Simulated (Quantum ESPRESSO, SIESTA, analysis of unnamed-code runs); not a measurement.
# Where Mg_Al puts its levels in AlAs (F-43m) (SIESTA)

Question: at which Fermi levels does Mg_Al in AlAs (F-43m) change its charge? Model: a cell of 54 host atoms with 1 Al taken out and 1 Mg put in.

Calculated with SIESTA 5.4.2; SIESTA numerical-orbital DFT, PBEsol, DZP basis, PseudoDojo 0.4.1 potentials converted to PSML; charged supercells in a uniform background, point-charge correction with alignment at far sites.

## (1) Set-up

The cell holds 54 atoms: 26 Al, 27 As and 1 Mg. Its edges and angles: a = 12.091 Å, b = 12.091 Å, c = 12.091 Å, α = 59.9°, β = 59.9°, γ = 59.9°. It derives from AlAs (space group F-43m). Nearest the centre at fractional (0.333, 0.667, 0.667): Mg35 at 0.00 Å, As18 at 2.47 Å, As34 at 2.47 Å, As30 at 2.47 Å, As36 at 2.47 Å, Al21 at 4.03 Å, Al5 at 4.03 Å, Al25 at 4.03 Å.

As a file:

```xyz
54
Lattice="0.0079 8.5500 8.5500 8.5500 0.0079 8.5500 8.5500 8.5500 0.0079" Properties=species:S:1:pos:R:3 pbc="T T T"
Al    0.0004    0.0004    0.0004
As    1.4252    1.4252    1.4252
Al    2.8504    2.8504    0.0030
As    4.2752    4.2752    1.4278
Al    5.7004    5.7004    0.0056
As    7.1252    7.1252    1.4305
Al    2.8504    0.0030    2.8504
As    4.2752    1.4278    4.2752
Al    5.7004    2.8530    2.8530
As    7.1252    4.2778    4.2778
Al    8.5503    5.7030    2.8556
As    9.9752    7.1278    4.2805
Al    5.7004    0.0056    5.7004
As    7.1252    1.4305    7.1252
Al    8.5503    2.8556    5.7030
As    9.9752    4.2805    7.1278
Al   11.4003    5.7056    5.7056
As   12.8252    7.1304    7.1304
Al    0.0030    2.8504    2.8504
As    1.4278    4.2752    4.2752
Al    2.8530    5.7004    2.8530
As    4.2778    7.1252    4.2778
Al    5.7030    8.5503    2.8556
As    7.1278    9.9752    4.2805
Al    2.8530    2.8530    5.7004
As    4.2778    4.2778    7.1252
Al    5.7030    5.7030    5.7030
As    7.1278    7.1278    7.1278
Al    8.5530    8.5530    5.7056
As    9.9778    9.9778    7.1304
Al    5.7030    2.8556    8.5503
As    7.1278    4.2805    9.9752
Al    8.5530    5.7056    8.5530
As    9.9778    7.1304    9.9778
Mg   11.4029    8.5556    8.5556
As   12.8278    9.9804    9.9804
Al    0.0056    5.7004    5.7004
As    1.4305    7.1252    7.1252
Al    2.8556    8.5503    5.7030
As    4.2805    9.9752    7.1278
Al    5.7056   11.4003    5.7056
As    7.1304   12.8252    7.1304
Al    2.8556    5.7030    8.5503
As    4.2805    7.1278    9.9752
Al    5.7056    8.5530    8.5530
As    7.1304    9.9778    9.9778
Al    8.5556   11.4029    8.5556
As    9.9804   12.8278    9.9804
Al    5.7056    5.7056   11.4003
As    7.1304    7.1304   12.8252
Al    8.5556    8.5556   11.4029
As    9.9804    9.9804   12.8278
Al   11.4056   11.4056   11.4056
As   12.8304   12.8304   12.8304
```

The host's dielectric constants go in as inputs: 10.53 for the electrons alone, 12.59 with the ions, from a response run on this crystal (DFPT, PBEsol, Quantum ESPRESSO) at that run's own cell.

The cell's shortest repeat is 12.1 Å.

The primitive cell was relaxed at this level beforehand, to 46.23 Å³.

The defect-free supercell was relaxed beforehand, from displaced atoms: they ended at most 0.01 Å from the sites they started about, so the symmetric structure holds.

## (2) Band edges

Levels are counted from the valence top, which comes from the unit cell, dense mesh; the energy of the host comes from the defect-free supercell at the defects' own k-points, so that the host's part of the sampling error cancels.

Contents of host.fdf:

```
SystemName                      AlAs
SystemLabel                     host
NumberOfSpecies                 2
NumberOfAtoms                   2
%block ChemicalSpeciesLabel
  1   13 Al
  2   33 As
%endblock ChemicalSpeciesLabel
LatticeConstant                 1.0 Ang
%block LatticeVectors
     0.002620000     2.849984000     2.849984000
     2.849984000     0.002620000     2.849984000
     2.849984000     2.849984000     0.002620000
%endblock LatticeVectors
AtomicCoordinatesFormat         Fractional
%block AtomicCoordinatesAndAtomicSpecies
     0.000068741     0.000068741     0.000068741  1
     0.249926875     0.249926875     0.249926875  2
%endblock AtomicCoordinatesAndAtomicSpecies
%block kgrid.MonkhorstPack
   10   0   0  0.00
    0  10   0  0.00
    0   0  10  0.00
%endblock kgrid.MonkhorstPack
XC.Functional                   GGA
XC.Authors                      PBEsol
PAO.BasisSize                   DZP
PAO.EnergyShift                 0.005 Ry
Mesh.Cutoff                     300 Ry
OccupationFunction              FD
ElectronicTemperature           0.01 eV
MaxSCFIterations                150
SCF.MustConverge                true
SCF.Mixer.Method                Pulay
SCF.Mixer.Weight                0.2
SCF.Mixer.History               10
SCF.DM.Tolerance                1.0e-4
SCF.H.Tolerance                 1.0e-3 eV
WriteForces                     true
Charge.Mulliken                 end
```

Started as:

```console
$ OMP_NUM_THREADS=1 siesta host.fdf > host.out
```

The program printed:

```text
Version         : 5.4.2

                           ***********************
                           *  WELCOME TO SIESTA  *
                           ***********************

[...]
reinit: Reading from file host.fdf

reinit: -----------------------------------------------------------------------
reinit: System Name: AlAs
reinit: -----------------------------------------------------------------------
reinit: System Label: host
reinit: -----------------------------------------------------------------------

initatom: Reading input for the pseudopotentials and atomic orbitals ----------
Species number:   1 Atomic number:   13 Label: Al
Species number:   2 Atomic number:   33 Label: As

[... pseudopotential checks and orbital generation ...]

prinput: Basis input

PAO.BasisType split

%block ChemicalSpeciesLabel
    1   13 Al                      # Species index, atomic number, species label
    2   33 As                      # Species index, atomic number, species label
%endblock ChemicalSpeciesLabel

%block PAO.Basis                 # Define Basis set
# WARNING: This information might be incomplete!
[...]
(Free)E + p*V (eV/cell)    -2945.8793
Target enthalpy (eV/cell)    -2945.8670
[...]
siesta: Final energy (eV):
siesta:  Band Struct. =    -477.781106
siesta:       Kinetic =    2094.732736
siesta:       Hartree =    1025.460157
siesta:         Exch. =    -629.533925
siesta:         Corr. =     -39.760155
siesta:   Exch.-corr. =    -669.294080
siesta:  Ion-electron =   -4159.135716
siesta:       Ion-ion =   -1237.630123
siesta:         Total =   -2945.867026
siesta:         Fermi =      -4.866409
[...]
siesta: Stress tensor (static) (eV/Ang**3):
siesta:     0.000267   -0.000277   -0.000277
siesta:    -0.000277    0.000267   -0.000277
siesta:    -0.000277   -0.000277    0.000267
[...]
siesta: Cell volume =         46.233628 Ang**3
[...]
siesta: Pressure (static):
siesta:                Solid            Molecule  Units
siesta:          -0.00000290         -0.00000292  Ry/Bohr**3
siesta:          -0.00026654         -0.00026794  eV/Ang**3
siesta:          -0.42704974         -0.42929517  kBar
[...]
mulliken: Qtot =       18.000

Mulliken Atomic Populations:
Atom #   charge [q] valence [e]  Species
     1    -0.460703    3.460703  Al
     2     0.460703   14.539297  As
 Total     0.000000

Job completed
```

Run time: 19 s. Hardware: 1 MPI rank of Arm Neoverse V1, shared host; peak memory 0.2 GiB.

The gap at this level is 1.52 eV.

Test of the sampling: at one point at (¼, ¼, ¼) the host's energy lies 98 meV an atom above its value on the primitive cell's dense mesh, too far, so all defect runs take a 2×2×2 mesh.

## (3) Relaxing each charge state

Each state starts from the atoms near the defect displaced at random, so that no symmetry of the ideal site is imposed. An odd electron count needs spin polarisation, and the total moment is held fixed to keep the state apart from its neighbours in spin. Charge 0 is shown in full.

Contents of defect.fdf:

```
SystemName                      MgAl26As27
SystemLabel                     defect
NumberOfSpecies                 3
NumberOfAtoms                   54
%block ChemicalSpeciesLabel
  1   13 Al
  2   33 As
  3   12 Mg
%endblock ChemicalSpeciesLabel
LatticeConstant                 1.0 Ang
%block LatticeVectors
     0.007860000     8.549952000     8.549952000
     8.549952000     0.007860000     8.549952000
     8.549952000     8.549952000     0.007860000
%endblock LatticeVectors
AtomicCoordinatesFormat         Fractional
%block AtomicCoordinatesAndAtomicSpecies
     0.000022914     0.000022914     0.000022914  1
     0.083308958     0.083308958     0.083308958  2
     0.000022914     0.000022914     0.333356247  1
     0.083308958     0.083308958     0.416642292  2
     0.000352552     0.003864609     0.662291510  1
     0.083308958     0.083308958     0.749975625  2
     0.000022914     0.333356247     0.000022914  1
     0.083308958     0.416642292     0.083308958  2
     0.000022914     0.333356247     0.333356247  1
     0.083308958     0.416642292     0.416642292  2
     0.000022914     0.333356247     0.666689580  1
     0.083308958     0.416642292     0.749975625  2
    -0.001965898     0.669610680     0.002819278  1
     0.083308958     0.749975625     0.083308958  2
     0.000022914     0.666689580     0.333356247  1
     0.083308958     0.749975625     0.416642292  2
     0.002738077     0.666150270     0.662122379  1
     0.087288292     0.750265758     0.745692816  2
     0.333356247     0.000022914     0.000022914  1
     0.416642292     0.083308958     0.083308958  2
     0.331019852    -0.002194644     0.338232837  1
     0.416642292     0.083308958     0.416642292  2
     0.330501364     0.000561113     0.664452190  1
     0.416642292     0.083308958     0.749975625  2
     0.332242561     0.335141092     0.003530925  1
     0.416642292     0.416642292     0.083308958  2
     0.333356247     0.333356247     0.333356247  1
     0.416642292     0.416642292     0.416642292  2
     0.331047718     0.338189691     0.666513976  1
     0.421126794     0.413603890     0.750641321  2
     0.335428882     0.662375622     0.003246019  1
     0.416642292     0.749975625     0.083308958  2
     0.335551380     0.669473435     0.333013741  1
     0.416017312     0.750907057     0.420544405  2
     0.335165299     0.663107620     0.664700702  3
     0.411721478     0.752491932     0.751819637  2
     0.666689580     0.000022914     0.000022914  1
     0.749975625     0.083308958     0.083308958  2
     0.666689580     0.000022914     0.333356247  1
     0.749975625     0.083308958     0.416642292  2
     0.666689580     0.000022914     0.666689580  1
     0.749975625     0.083308958     0.749975625  2
     0.666689580     0.333356247     0.000022914  1
     0.749975625     0.416642292     0.083308958  2
     0.666689580     0.333356247     0.333356247  1
     0.749975625     0.416642292     0.416642292  2
     0.669972564     0.328667740     0.666888002  1
     0.749975625     0.416642292     0.749975625  2
     0.666689580     0.666689580     0.000022914  1
     0.749975625     0.749975625     0.083308958  2
     0.669975651     0.665646840     0.329084588  1
     0.749975625     0.749975625     0.416642292  2
     0.666132387     0.671166221     0.662964927  1
     0.749975625     0.749975625     0.749975625  2
%endblock AtomicCoordinatesAndAtomicSpecies
%block kgrid.MonkhorstPack
    2   0   0  0.50
    0   2   0  0.50
    0   0   2  0.50
%endblock kgrid.MonkhorstPack
XC.Functional                   GGA
XC.Authors                      PBEsol
PAO.BasisSize                   DZP
PAO.EnergyShift                 0.005 Ry
Mesh.Cutoff                     300 Ry
Spin                            polarized
%block DM.InitSpin
    18   0.200
    30   0.200
    34   0.200
    35   0.200
    36   0.200
%endblock DM.InitSpin
Spin.Fix                        true
Spin.Total                      1.0
OccupationFunction              FD
ElectronicTemperature           0.01 eV
MaxSCFIterations                150
SCF.MustConverge                true
SCF.Mixer.Method                Pulay
SCF.Mixer.Weight                0.1
SCF.Mixer.History               10
SCF.DM.Tolerance                3.0e-4
SCF.H.Tolerance                 3.0e-3 eV
WriteForces                     true
Charge.Mulliken                 end
SaveRho                         true
SaveElectrostaticPotential      true
Charge.Hirshfeld                end
Charge.Voronoi                  end
MD.TypeOfRun                    Broyden
MD.Steps                        90
MD.MaxForceTol                  0.04 eV/Ang
MD.MaxDispl                     0.15 Ang
WriteCoorStep                   true
AtomCoorFormatOut               Fractional
```

Started as:

```console
$ OMP_NUM_THREADS=1 siesta defect.fdf > defect.out
```

The program printed:

```text
Version         : 5.4.2

                           ***********************
                           *  WELCOME TO SIESTA  *
                           ***********************

[...]
reinit: Reading from file defect.fdf

reinit: -----------------------------------------------------------------------
reinit: System Name: MgAl26As27
reinit: -----------------------------------------------------------------------
reinit: System Label: defect
reinit: -----------------------------------------------------------------------

[...]
initatom: Reading input for the pseudopotentials and atomic orbitals ----------
Species number:   1 Atomic number:   13 Label: Al
Species number:   2 Atomic number:   33 Label: As
Species number:   3 Atomic number:   12 Label: Mg

[... pseudopotential checks and orbital generation ...]

prinput: Basis input

PAO.BasisType split

%block ChemicalSpeciesLabel
    1   13 Al                      # Species index, atomic number, species label
    2   33 As                      # Species index, atomic number, species label
    3   12 Mg                      # Species index, atomic number, species label
%endblock ChemicalSpeciesLabel

%block PAO.Basis                 # Define Basis set
# WARNING: This information might be incomplete!
Al                    2                    # Species label, number of l-shells
 n=3   0   2                         # n, l, Nzeta
   6.641      4.635
   1.000      1.000
 n=3   1   2 P   1                   # n, l, Nzeta, Polarization, NzetaPol
   8.738      6.223
   1.000      1.000
As                    4                    # Species label, number of l-shells
 n=4   0   2                         # n, l, Nzeta
   5.233      3.543
   1.000      1.000
 n=4   1   2                         # n, l, Nzeta
[...]
n=3   2   1                         # n, l, Nzeta
   2.743
   1.000
 n=4   2   1                         # n, l, Nzeta
   6.885
   1.000
Mg                    4                    # Species label, number of l-shells
 n=2   0   1                         # n, l, Nzeta
   2.491
   1.000
 n=3   0   2                         # n, l, Nzeta
[...]
n=2   1   1                         # n, l, Nzeta
   2.793
   1.000
 n=3   1   1                         # n, l, Nzeta
   7.764
   1.000
%endblock PAO.Basis

prinput: ----------------------------------------------------------------------

coor:   Atomic-coordinates input format  =     Fractional

[...]
siesta: System type = bulk

initatomlists: Number of atoms, orbitals, and projectors:     54   833   962

[... echo of the settings ...]

siesta: k-grid: Number of k-points = 4
siesta: k-points from Monkhorst-Pack grid
siesta: k-cutoff (effective) =    12.080 Ang
siesta: k-point supercell and displacements
siesta: k-grid:     2     0     0      0.500
siesta: k-grid:     0     2     0      0.500
siesta: k-grid:     0     0     2      0.500

diag: Algorithm                                     = D&C
diag: Absolute tolerance                            =  0.100E-15
diag: Orthogonalization factor                      =  0.100E-05

superc: Internal auxiliary supercell:     3 x     3 x     3  =      27
superc: Number of atoms, orbitals, and projectors:   1458  22491  25974

                     ====================================
                        Begin Broyden opt. move =      0
                     ====================================

[...]
superc: Internal auxiliary supercell:     3 x     3 x     3  =      27
superc: Number of atoms, orbitals, and projectors:   1458  22491  25974

outcell: Unit cell vectors (Ang):
        0.007860    8.549952    8.549952
        8.549952    0.007860    8.549952
        8.549952    8.549952    0.007860

outcell: Cell vector modules (Ang)   :   12.091461   12.091461   12.091461
outcell: Cell angles (23,13,12) (deg):     59.9392     59.9392     59.9392
outcell: Cell volume (Ang**3)        :   1248.3080
[...]
Initializing Density Matrix...

[...]
DM filled with atomic data (user-defined):

[...]
iscf     Eharris(eV)        E_KS(eV)     FreeEng(eV)     dDmax     Ef_up Ef_dn(eV) dHmax(eV)
[...]
scf:    3   -81087.306942   -81087.304051   -81087.308742  0.001366 -5.126091 -5.462564  0.016563
[...]
scf:    4   -81087.304114   -81087.304087   -81087.308773  0.000070 -5.126755 -5.462576  0.005467
[...]
scf:    5   -81087.304096   -81087.304093   -81087.308781  0.000041 -5.126324 -5.462473  0.001630
     spin moment: {S} , |S| = {        0.0        0.0    1.00000 }     1.00000

SCF Convergence by DM+H criterion
[...]
SCF cycle converged after 5 iterations

[...]
siesta: E_KS(eV) =           -81087.3041

siesta: Atomic forces (eV/Ang):
     1   -0.007480   -0.002821    0.004233
     2    0.004624   -0.007600   -0.002230
     3    0.001876    0.005813    0.005270
     4    0.004718    0.006738   -0.000486
     5    0.018555    0.001838   -0.004526
     6    0.002183    0.008081    0.014055
[...]
52    0.008007    0.011609    0.011324
    53   -0.009286    0.031499    0.002854
    54    0.022044   -0.001842   -0.003730
   Tot    0.014134   -0.031918   -0.008392
   Max    0.038125
   Res    0.012998    sqrt( Sum f_i^2 / 3N )
   Max    0.038125    constrained

Stress tensor Voigt[x,y,z,yz,xz,xy] (kbar):       -4.44       -4.30       -4.43       -1.39       -1.26       -1.48
[...]
outcoor: Relaxed atomic coordinates (fractional):
    0.00039774   -0.00020413   -0.00022551   1       1  Al
    0.08348629    0.08351631    0.08298300   2       2  As
    0.00011697   -0.00026633    0.33329932   1       3  Al
    0.08327844    0.08366086    0.41599703   2       4  As
    0.00013592    0.00015174    0.66620031   1       5  Al
    0.08291064    0.08357126    0.74962441   2       6  As
    0.00033518    0.33389119   -0.00031771   1       7  Al
    0.08316924    0.41791900    0.08261481   2       8  As
    0.00012719    0.33390403    0.33277477   1       9  Al
    0.08323063    0.41666839    0.41666983   2      10  As
   -0.00044625    0.33388157    0.66697555   1      11  Al
    0.08348316    0.41714033    0.74960103   2      12  As
[...]
0.33467135    0.66494431    0.66790386   3      35  Mg
[...]
0.66683151    0.66712131   -0.00088685   1      49  Al
    0.75027900    0.75026838    0.08226561   2      50  As
    0.66784439    0.66686355    0.33181671   1      51  Al
    0.74979960    0.74977930    0.41662643   2      52  As
    0.66407804    0.66940152    0.66741953   1      53  Al
    0.75024507    0.74976860    0.74902710   2      54  As

[...]
siesta: Final energy (eV):
siesta:  Band Struct. =  -13330.595789
siesta:       Kinetic =   57455.771138
siesta:       Hartree =   28320.324945
[...]
siesta:         Exch. =  -17172.017651
siesta:         Corr. =   -1082.376874
[...]
siesta:   Exch.-corr. =  -18254.394525
siesta:  Ion-electron = -114642.583128
siesta:       Ion-ion =  -33966.422523
[...]
siesta:         Total =  -81087.304093
siesta:      Fermi_up =      -5.126324
siesta:      Fermi_dn =      -5.462473

siesta: Stress tensor (static) (eV/Ang**3):
siesta:    -0.002773   -0.000926   -0.000790
siesta:    -0.000926   -0.002683   -0.000869
siesta:    -0.000789   -0.000869   -0.002762

siesta: Cell volume =       1248.307959 Ang**3

siesta: Pressure (static):
siesta:                Solid            Molecule  Units
siesta:           0.00002983          0.00002876  Ry/Bohr**3
siesta:           0.00273916          0.00264098  eV/Ang**3
siesta:           4.38862082          4.23132114  kBar

[...]
mulliken: Qtot =      247.000

[...]
mulliken: Qtot =      246.000

Mulliken Atomic Populations:
Atom #   charge [q] valence [e]      Sz [e]  Species
     1    -0.456156    3.456156    0.002882  Al
     2     0.454542   14.545458    0.011994  As
     3    -0.458068    3.458068    0.002636  Al
     4     0.469600   14.530400    0.013024  As
     5    -0.465103    3.465103    0.015749  Al
     6     0.469426   14.530574    0.012176  As
     7    -0.457899    3.457899    0.002701  Al
     8     0.470170   14.529830    0.013391  As
     9    -0.467493    3.467493    0.003833  Al
    10     0.462698   14.537302    0.009081  As
    11    -0.469345    3.469345    0.004853  Al
    12     0.468078   14.531922    0.012514  As
[...]
35     0.418022    9.581978    0.027530  Mg
[...]
49    -0.462347    3.462347    0.004064  Al
    50     0.467868   14.532132    0.045836  As
    51    -0.467317    3.467317    0.014641  Al
    52     0.469656   14.530344    0.011719  As
    53    -0.464638    3.464638    0.007791  Al
    54     0.472432   14.527568    0.028888  As
 Total    -0.000000                1.000000

[...]
Job completed
```

The job ended after 58 min (1 MPI rank; peak memory 1.5 GiB).

The steps and moves of this run count from the displaced start.

Step by step:

```tsv
step	energy less that of the first step (eV)	largest force (eV/Å)
0	0.0000	1.6734
1	-0.2391	1.1476
2	-0.4724	0.2855
3	-0.4932	0.1639
4	-0.5087	0.0728
5	-0.5126	0.0531
```

The atoms that moved most (Å):

```tsv
atom	dx	dy	dz	length
As34	-0.099	-0.074	0.061	0.138
As18	0.081	-0.063	-0.091	0.137
As30	-0.053	0.042	-0.082	0.106
As36	0.021	0.069	0.059	0.093
Al23	0.019	0.055	0.017	0.061
Al31	0.014	-0.033	0.039	0.053
Al29	-0.036	0.034	-0.018	0.052
Al17	0.049	0.007	-0.015	0.052
```

Neighbours of Mg35 at the end:

```tsv
atom	distance (Å)
As36	2.541
As34	2.575
As18	2.576
As30	2.581
Al53	4.007
Al29	4.019
Al13	4.021
Al25	4.021
Al31	4.030
Al47	4.031
Al33	4.037
Al23	4.037
Al21	4.041
Al51	4.043
Al5	4.045
Al17	4.047
```

(Continued in part 2 of 2.)

[Logs are printed without paths, hosts, clocks, repeated set-up lines and the standing remarks that a program may print on its own settings, such as how far it seeks lower states.]

[Hosts, paths, dates, database ids (printed as entryN), source tags and the programs' standing remarks are cut or masked in the printed files.]

[For some hosts the program warned that the k-mesh of the response run may be too coarse for force constants and the static dielectric constant; such warnings are not shown here.]

[Charge tables in the logs are Mulliken or Hirshfeld populations, whose sizes and signs can differ; where basis functions stand at a vacancy, SIESTA counts their charge against the missing atom's valence.]

[In relaxation paths of CP2K, step 0 can be the structure after the first move, since the trajectory file begins there, and the last row can be the final structure solved once more.]

[This study's Quantum ESPRESSO runs used version 7.5.]
